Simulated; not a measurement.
# Direct or indirect: GeS2 sheet (P-3m1)

```
CELL_PARAMETERS angstrom
3.44604 0.00000 0.00000
-1.72302 2.98435 0.00000
0.00000 0.00000 17.79000
ATOMIC_POSITIONS crystal
Ge 0.00000 0.00000 0.50000
S 0.66667 0.33333 0.57851
S 0.33333 0.66667 0.42149
```

Method: PBE, independent particles, without spin-orbit coupling, line width 0.1 eV (Gaussian). The band structure gives a fundamental gap of 0.73 eV. The spectrum of vertical transitions near the edge:

| E (eV) | absorbance (%), E ∥ xy |
| --- | --- |
| 0.24 | 0.00 |
| 0.36 | 0.00 |
| 0.48 | 0.00 |
| 0.60 | 0.00 |
| 0.72 | 0.00 |
| 0.84 | 0.00 |
| 0.96 | 0.00 |
| 1.08 | 0.01 |
| 1.20 | 0.11 |
| 1.32 | 0.29 |
| 1.44 | 0.43 |
| 1.56 | 0.64 |
| 1.68 | 0.98 |
| 1.80 | 1.20 |
| 1.92 | 1.29 |
| 2.04 | 1.34 |
| 2.16 | 1.36 |
| 2.28 | 1.39 |
| 2.40 | 1.67 |
| 2.52 | 2.33 |
| 2.64 | 3.21 |
| 2.76 | 5.03 |

(1) Is the gap direct or indirect, and about where do vertical transitions set in?

Answers

(1) Indirect, by the band path, whose least direct gap is 1.16 eV. The curves fit this: they stay near zero above 0.73 eV and rise only from about 1.2 eV, though a forbidden direct transition would look alike. Lines are broadened by 0.1 eV, which spreads the edge, and phonons, which would give weak absorption from the fundamental gap up, are left out. Along the first axis the transitions at the gap are weak, so the curve there climbs slowly.

Cells made by substitution are models, which may or may not match a known phase.

What the underlying runs cost (PBE, GeS2, 3 atoms, k-mesh 9×9×1, cutoff 420 eV), all on 4 threads of Intel Xeon Platinum 8488C (Sapphire Rapids), shared host:

| run | dense mesh | wall time |
| --- | --- | --- |
| cell relaxation | – | 4.4 s |
| SCF and bands | – | 1.5 s |
| SCF and optical response | 18×18×1 | 11 s |

[Logs are printed without paths, hosts, clocks, repeated set-up lines and the standing remarks that a program may print on its own settings, such as how far it seeks lower states.]
